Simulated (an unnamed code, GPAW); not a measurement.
# PbO2 (model structure): converging an optical spectrum

Which mesh, basis and number of bands does the spectrum of PbO2 (model structure) need? The cell is first relaxed with the unnamed code.

Method: DFT, PBE, plane-wave PAW (GPAW data sets), scalar-relativistic, RPA, optical limit, in GPAW 26.7.0.

Most raw output is cut from this account.

## (1) The structure

The cell holds 3 atoms: 1 Pb and 2 O. Cell: a = 3.309 Å, b = 3.309 Å, c = 27.956 Å, α = 90.0°, β = 90.0°, γ = 60.0°. All Sn replaced by Pb in a single layer of SnO2. Vacuum lies along c. The height across the vacuum is the one that the program set for its solve, not the one typed.

## (2) Relaxation

Spectra hang on bond lengths, so the cell is first brought to its minimum.

The input, input.yaml:

```yaml
crystal:
  lattice:
    - [3.3093720308, -2.9e-09, 0.0]
    - [1.6546860179, 2.8660002478, 0.0]
    - [0.0, 0.0, 18.03074667]
  atoms:
    - { symbol: Pb, position: [0.3333333333, 0.3333333333, 0.5] }
    - { symbol: O, position: [0.0, 0.0, 0.44237743] }
    - { symbol: O, position: [0.6666666667, 0.6666666667, 0.55762257] }
  periodic: [true, true, false]
kpoints:
  mp_grid: { grid: [8, 8, 1] }
scf:
  occupations: { method: fermi_dirac, width: 0.05 }
hamiltonian:
  xc: pbe
output:
  forces: true
  stress: true
relax:
  f_tol: 0.02
  max_steps: 50
  cell: {}
```

Run with:

```console
> dft run input.yaml --threads 1 --pin off --max-ram 5120MiB --backend cpu --events-out ev --progress --plain --runs-dir out
```

It took 18 s on 1 thread of Arm Neoverse V1, shared host; peak memory 0.44 GiB.

The relaxation ends with a largest force component of 4.0e-4 eV/Å.

## (3) Ground state

First the ground state: is it a metal or has it a gap?

The cell differs from the one that the last finished run ended in (c 27.956 → 18.031 Å).

The input, gs.py:

```python
from ase import Atoms
from ase.dft.bandgap import bandgap
from gpaw import GPAW, PW, FermiDirac

atoms = Atoms(['Pb', 'O', 'O'],
              cell=[[3.413266840195, -0.000000003001, 0.000000000000],
                    [1.706633422697, 2.955975792004, 0.000000000000],
                    [0.000000000000, 0.000000000000, 18.030746670000]],
              scaled_positions=[[0.333333333333, 0.333333333333, 0.500000000000],
                                [0.000000000000, 1.000000000000, 0.441104703700],
                                [0.666666666667, 0.666666666667, 0.558895296300]],
              pbc=[True, True, False])
atoms.calc = GPAW(mode=PW(500), xc='PBE', kpts={'size': (8, 8, 1), 'gamma': True},
                  occupations=FermiDirac(0.05), maxiter=150, txt='gs.txt')
print('energy (eV)', atoms.get_potential_energy())
print('Fermi level (eV)', atoms.calc.get_fermi_level())
print('valence electrons', atoms.calc.get_number_of_electrons())
print('gap (eV)', bandgap(atoms.calc, output=None)[0])
print('direct gap (eV)', bandgap(atoms.calc, direct=True, output=None)[0])
atoms.calc.write('gs.gpw')
```

Run with:

```console
> OMP_NUM_THREADS=1 python gs.py
```

There is a gap, 1.30 eV on this mesh (points off the mesh can give less), so no carriers' term is needed.

## (4) Bands for the response

The response needs many more empty bands than the density does.

The input, nscf.py:

```python
from ase.dft.bandgap import bandgap
from gpaw import GPAW, FermiDirac

calc = GPAW('gs.gpw').fixed_density(kpts={'size': (19, 19, 1), 'gamma': True}, nbands=60, convergence={'bands': 54},
                                    occupations=FermiDirac(0.001), txt='nscf.txt')
print('gap (eV)', bandgap(calc, output=None)[0])
print('direct gap (eV)', bandgap(calc, direct=True, output=None)[0])
print('top band over the Fermi level (eV)', min(calc.get_eigenvalues(kpt=k)[53] for k in range(len(calc.get_ibz_k_points()))) - calc.get_fermi_level())
calc.write('full.gpw', mode='all')
```

Run with:

```console
> OMP_NUM_THREADS=1 python nscf.py
```

## (5) Dielectric function, RPA

Transitions between filled and empty bands, summed over the zone, give the optical response, so mesh, band count and broadening shape it.

The induced potential is part of this response.

The input, df.py:

```python
from gpaw.response.df import DielectricFunction

df = DielectricFunction('full.gpw', frequencies={'type': 'nonlinear', 'domega0': 0.03, 'omega2': 8},
                        ecut=60,
                        eta=0.15,
                        nbands=54,
                        truncation='2D',
                        txt='df.txt')
for direction in ['x']:
    df.get_polarizability(xc='RPA', direction=direction, filename=f'df_{direction}.csv')
```

Run with:

```console
> OMP_NUM_THREADS=1 python df.py
```

The absorbance of the free sheet, E ∥ x has structure finer than the step of the table below, so its rows give means over 0.5 eV, whole bins alone (the curve runs from 0 to 15.0 eV). Peaks (eV: height): 6.87: 17.4, 11.40: 7.42.

Values under the direct gap are tails of Lorentzian lines. Table of absorbance of the free sheet, E ∥ x by photon energy; means over each step:

```csv
photon energy (eV),"absorbance of the free sheet, E ∥ x (%)"
0.5,0.00635
1.0,0.0296
1.5,0.122
2.0,0.527
2.5,2.15
3.0,3.42
3.5,3.55
4.0,3.35
4.5,3.66
5.0,4.07
5.5,6.62
6.0,9.13
6.5,10.6
7.0,13.8
7.5,6.54
8.0,4.23
8.5,3.67
9.0,3.33
9.5,3.09
10.0,4.18
10.5,4.80
11.0,6.02
11.5,6.95
12.0,5.25
12.5,4.36
13.0,4.37
13.5,4.78
14.0,5.06
14.5,4.66
```

## (6) K-mesh of the sum at mesh points

A plain sum over mesh points converges slowly, because sharp features of the joint density of states are sampled at few places.

df.py is that of step 5.

Each run of this series follows a band step on its own mesh, and only the first axis is run.

```csv
k-mesh of the sum at mesh points,static polarisability along x (Å),against the last (%),curve against the last (%)
8×8×1,1.972,+0.16,20.8
10×10×1,1.971,+0.08,11.9
13×13×1,1.968,-0.05,7.1
19×19×1,1.969,+0.00,0.0
```

The curve's departure is the area between Im ε of a run and of the last, over the area under the last, as far as both reach.

The absorbance of the free sheet has structure finer than the step of the table below, so its rows give means over 0.25 eV, whole bins alone (the curve runs from 0 to 15.0 eV). Peaks (eV: height): 8×8×1 3.261: 6.63, 4.561: 5.64, 6.073: 11.3, 6.820: 17.6, 7.381: 12.0, 11.029: 7.13, 13.862: 6.21; 13×13×1 6.875: 16.3, 11.328: 7.56; 19×19×1 6.875: 17.4, 11.403: 7.42.

The runs together. The absorbance of the free sheet by photon energy; means over each step:

```csv
photon energy (eV),8×8×1 (%),13×13×1 (%),19×19×1 (%)
0.25,0.00151,0.00150,0.00150
0.50,0.00590,0.00587,0.00587
0.75,0.0142,0.0141,0.0141
1.00,0.0283,0.0283,0.0283
1.25,0.0526,0.0533,0.0536
1.50,0.0993,0.108,0.109
1.75,0.217,0.273,0.255
2.00,0.666,0.471,0.501
2.25,1.26,0.997,0.993
2.50,2.27,2.03,2.20
2.75,1.78,3.63,3.03
3.00,3.01,2.89,3.66
3.25,6.10,3.73,3.44
3.50,3.80,4.01,3.80
3.75,1.97,3.06,3.12
4.00,1.91,3.03,3.35
4.25,3.95,3.79,3.53
4.50,5.07,3.73,3.72
4.75,3.99,3.78,3.75
5.00,3.05,4.03,4.12
5.25,4.83,4.35,4.64
5.50,7.37,7.15,6.52
5.75,7.06,8.16,8.75
6.00,10.5,9.57,9.31
6.25,8.80,8.76,8.82
6.50,9.59,10.3,10.2
6.75,16.1,14.4,14.8
7.00,11.7,15.0,14.3
7.25,9.90,8.67,9.43
7.50,8.64,6.29,6.08
7.75,3.53,5.22,4.98
8.00,3.12,3.80,4.05
8.25,4.89,4.27,4.26
8.50,4.82,3.52,3.53
8.75,2.79,3.64,3.45
9.00,2.60,3.39,3.40
9.25,3.14,2.81,2.96
9.50,2.64,2.94,3.03
9.75,3.84,3.72,3.63
10.00,4.90,4.33,4.19
10.25,4.31,4.49,4.61
10.50,4.47,4.82,4.79
10.75,4.85,4.95,5.01
11.00,6.79,6.01,6.01
11.25,6.88,7.28,7.13
11.50,6.79,6.98,7.14
11.75,5.73,5.98,5.90
12.00,5.34,5.22,5.24
12.25,5.64,4.81,4.79
12.50,4.05,4.38,4.30
12.75,3.93,3.95,4.18
13.00,3.99,4.51,4.33
13.25,4.38,4.64,4.63
13.50,4.86,4.67,4.74
13.75,5.74,5.00,5.02
14.00,5.30,5.24,5.12
14.25,4.23,4.69,4.83
14.50,4.19,4.66,4.61
14.75,4.81,4.66,4.65
```

Even the cheapest run, 8×8×1, lies within 1 % of the last. The curve still moves by 7 % between the last two runs.

## (7) Number of bands

Each empty band adds transitions at higher energy and a little to the static response.

df.py, as its differences from that of step 6:

```diff
@@ -5,3 +5,3 @@
                         eta=0.15,
-                        nbands=54,
+                        nbands=16,
                         truncation='2D',
```

The other runs of the series differ from it in this setting alone.

```csv
number of bands,static polarisability along x (Å),against the last (%)
16 bands,1.716,-12.87
19 bands,1.791,-9.04
25 bands,1.907,-3.14
38 bands,1.95,-0.95
54 bands,1.969,+0.00
```

The runs together. Absorbance of the free sheet against photon energy; read off at these points:

```csv
photon energy (eV),16 bands (%),25 bands (%),54 bands (%)
0.20,8.6e-4,8.7e-4,8.8e-4
0.40,0.00352,0.00357,0.00358
0.60,0.00832,0.00842,0.00845
0.80,0.0159,0.0161,0.0161
1.00,0.0275,0.0278,0.0279
1.20,0.0456,0.0461,0.0463
1.40,0.0772,0.0779,0.0782
1.60,0.147,0.148,0.149
1.80,0.286,0.288,0.290
2.00,0.495,0.499,0.502
2.20,0.824,0.829,0.833
2.40,1.50,1.51,1.52
2.60,2.92,2.93,2.95
2.80,2.94,2.95,2.96
3.00,3.77,3.79,3.80
3.20,3.25,3.26,3.27
3.40,3.93,3.95,3.96
3.47,4.02,4.04,4.05
3.60,3.36,3.37,3.38
3.80,3.13,3.15,3.16
4.00,3.28,3.29,3.30
4.20,3.50,3.52,3.53
4.40,3.71,3.72,3.73
4.60,3.60,3.60,3.60
4.80,3.83,3.83,3.84
5.00,4.21,4.20,4.20
5.20,4.15,4.15,4.17
5.40,5.88,5.87,5.89
5.60,7.28,7.27,7.30
```

From 38 bands on, the result stays within 1 % of the last run.

## (8) Local-field cutoff

This series holds local fields. The dielectric matrix grows with this cutoff, and its cost grows faster.

df.py, as its differences from that of step 7:

```diff
@@ -3,5 +3,5 @@
 df = DielectricFunction('full.gpw', frequencies={'type': 'nonlinear', 'domega0': 0.03, 'omega2': 8},
-                        ecut=60,
+                        ecut=10,
                         eta=0.15,
-                        nbands=16,
+                        nbands=54,
                         truncation='2D',
```

The other runs of the series differ from it in this setting alone.

```csv
local-field cutoff,static polarisability along x (Å),against the last (%),main peak (eV),curve against the last (%)
10 eV,2.075,+7.55,6.83,11.9
20 eV,2.028,+5.12,6.85,8.6
40 eV,1.99,+3.18,6.86,6.0
60 eV,1.969,+2.08,6.87,3.8
100 eV,1.929,+0.00,6.89,0.0
```

The absorbance of the free sheet has structure finer than the step of the table below, so its rows give means over 0.5 eV, whole bins alone (the curve runs from 0 to 15.0 eV). Peaks (eV: height): 10 eV 6.82: 16.1, 11.33: 7.71; 40 eV 6.87: 16.7, 11.40: 7.47; 100 eV 6.87: 18.1, 11.40: 7.54.

The runs together. Absorbance of the free sheet against photon energy; means over each step:

```csv
photon energy (eV),10 eV (%),40 eV (%),100 eV (%)
0.5,0.00679,0.00655,0.00607
1.0,0.0317,0.0306,0.0283
1.5,0.131,0.127,0.117
2.0,0.570,0.553,0.500
2.5,2.32,2.26,2.02
3.0,3.58,3.52,3.27
3.5,3.71,3.60,3.42
4.0,3.61,3.39,3.22
4.5,3.99,3.68,3.57
5.0,4.64,4.18,3.88
5.5,7.74,6.88,6.18
6.0,9.90,9.21,8.84
6.5,11.2,10.6,10.4
7.0,12.7,13.3,14.5
7.5,6.10,6.27,6.93
8.0,4.09,4.09,4.40
8.5,3.62,3.56,3.80
9.0,3.35,3.23,3.45
9.5,3.24,3.03,3.18
10.0,4.52,4.16,4.23
10.5,5.19,4.79,4.86
11.0,6.61,6.08,6.08
11.5,7.06,6.97,7.09
12.0,5.31,5.28,5.30
12.5,4.56,4.41,4.36
13.0,4.95,4.47,4.33
13.5,5.52,4.88,4.73
14.0,5.59,5.11,5.02
14.5,5.14,4.72,4.59
```

The last two runs still differ by 2.1 %, so the local-field cutoff isn't converged to 1 % within this series. The whole curve is within 5 % from 60 eV on.

## (9) What came out

```
k-mesh of the sum at mesh points : 8×8×1 (1.972 Å)
number of bands                  : 38 bands (1.950 Å)
local-field cutoff               : not converged (1.929 Å)
```

Settings that hold the static response within 1 %: number of bands: 38 bands; k-mesh of the sum at mesh points: 8×8×1. Not converged here: local-field cutoff. The static response is most sensitive to the number of bands, where the cheapest run is off by 12.9 %. For the whole curve within 5 %: local-field cutoff: 60 eV. Converging each setting alone doesn't prove that they hold together. Convergence concerns the numerics only. Excitons and phonon-assisted transitions are missing; PBE gaps are as a rule too small, which pulls the onset down and the polarisability up, while the missing spin-orbit coupling works the other way with such heavy atoms. Spin-orbit coupling is left out although heavy atoms are present. The sum runs over mesh points, so small or evenly spaced maxima can still be ripples of the mesh. GPAW gives the polarisability directly, with the Coulomb interaction cut off across the sheet. The mesh misses the corner K of the hexagonal zone, so gaps read from it can be too wide where band edges lie there. In this version of GPAW the matrix elements of the optical limit are incomplete, which can lower ε − 1 by up to a tenth where first-row anions or d states rule, and shift it by more in d metals. Besides steps told in other documents, this task had 1 step that the program refused or didn't finish; those not told in a step above aren't shown.

[Machine, clock and banner lines and Python warnings are left out of the logs.]

[Logs are printed without paths, hosts, clocks, repeated set-up lines and the standing remarks that a program may print on its own settings, such as how far it seeks lower states.]

[Hosts, paths, dates, database ids (printed as entryN), source tags and the programs' standing remarks are cut or masked in the printed files.]
